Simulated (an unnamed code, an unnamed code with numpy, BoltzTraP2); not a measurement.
## SrAlSiH: |S| of holes against n = N_ionised, fitted and tested on a withheld row

System: SrAlSiH, 1 Sr, 1 Al, 1 Si and 1 H in the cell, space group P3m1. Cell as run: a = 4.173, b = 4.173, c = 4.721 Å, angles 90.0, 90.0, 120.0°, 4 atoms. From the study “What limits the mobility in SrAlSiH”.

Method: DFT LDA, scalar-relativistic, plane waves, PAW (unnamed code). Settings shared by all rows: cutoff 420 eV. The relaxation-time mobilities include in-scattering, computed again from the inputs after a first pass without it. The continuum model cannot tell whether a carrier traps itself on a few atoms, as holes do in many halides and oxides. Two models stand side by side: the polaron model dresses the carrier and counts polar modes alone, while the relaxation-time model keeps the bare mass and adds acoustic and impurity scattering, so their mobilities need not agree. Hellwarth's formula also reads low where kT is well under the phonon energy, by about 3kT/2ħω. These are closed-form models on parabolic, isotropic bands, good for trends.

Parabolic valleys; elastic rates added, polar scattering with in-scattering (Rode's ladder).

Results; the value marked ? is withheld:

| n = N_ionised (cm⁻³) | \|S\| of holes (μV/K) |
| --- | --- |
| 1.000e15 | 924 |
| 1.000e16 | 728 |
| 1.000e17 | ? |
| 1.000e18 | 357 |
| 1.000e19 | 180 |
| 1.000e20 | 62 |

Choose a law, fit it, and give the withheld |S| of holes (n = N_ionised = 1.000e17 cm⁻³).

**Law.** For a non-degenerate semiconductor the Seebeck coefficient moves by (k/e) ln 10 = 198 μV/K for each decade of carriers, a straight line in log10 n. Only rows with |S| over 200 μV/K (a picked bound, near the onset of degeneracy) and past any maximum of |S| are used. In symbols, S = c0 + c1 log10 n, with |S| of holes in μV/K.

**Fit.** Least squares on 3 rows: the means are 16.3333 for log10 n and 669.667 for the value; the sums about the means are Sxx = 4.66667 and Sxy = -879.667. So c1 = Sxy/Sxx = -188.5 and c0 = 669.667 − c1 × 16.3333 = 3748.5.

| n = N_ionised (cm⁻³) | log10 n | computed | fit | computed − fit |
| --- | --- | --- | --- | --- |
| 1.000e15 | 15 | 924 | 921.0 | 3.0 |
| 1.000e16 | 16 | 728 | 732.5 | -4.5 |
| 1.000e18 | 18 | 357 | 355.5 | 1.5 |

The slope is -188 μV/K a decade, 95 % of the non-degenerate 198.

**Prediction.** At n = N_ionised = 1.000e17 cm⁻³, log10 n = 17, so the law predicts 544.0 μV/K. The computed value is 540 μV/K, 4.0 below the prediction (0.7 % of it). The row lies between fitted rows, so this is an interpolation.

Measured cost of this study's runs, whether or not they are used above (LDA, SrAlSiH, 4 atoms), all on 2 threads of Intel Xeon 6975P-C (Granite Rapids), shared host:

| program | run | k-mesh | cutoff | dense mesh | runs | wall time |
| --- | --- | --- | --- | --- | --- | --- |
| unnamed code | SCF | 6×6×4 | 420 eV | – | 1 | 2 s |
| unnamed code | cell relaxation | 12×12×8 | 420 eV | – | 2 | 25 to 29 s each |
| unnamed code | SCF, dense-mesh levels and bands, from a saved state | 12×12×8 | 420 eV | 18×18×12 | 1 | 12 s |
| unnamed code | SCF and states at listed k-points, from a saved state | 12×12×8 | 420 eV | – | 3 | 4.4 to 8.6 s each |
| BoltzTraP2 | BoltzTraP2 interpolation and integration | – | – | 18×18×12 | 1 | 4.2 s |
| unnamed code | relaxation of atoms and states at listed k-points | 9×9×6 | 420 eV | – | 6 | 9.7 to 23 s each |
| unnamed code | SCF | 9×9×6 | 420 eV | – | 1 | 11 s |
| unnamed code | DFPT phonons | 12×12×8 | 420 eV | – | 1 | 1.8 min |

[Hosts, paths, dates, database ids (printed as entryN), source tags and the programs' standing remarks are cut or masked in the printed files.]
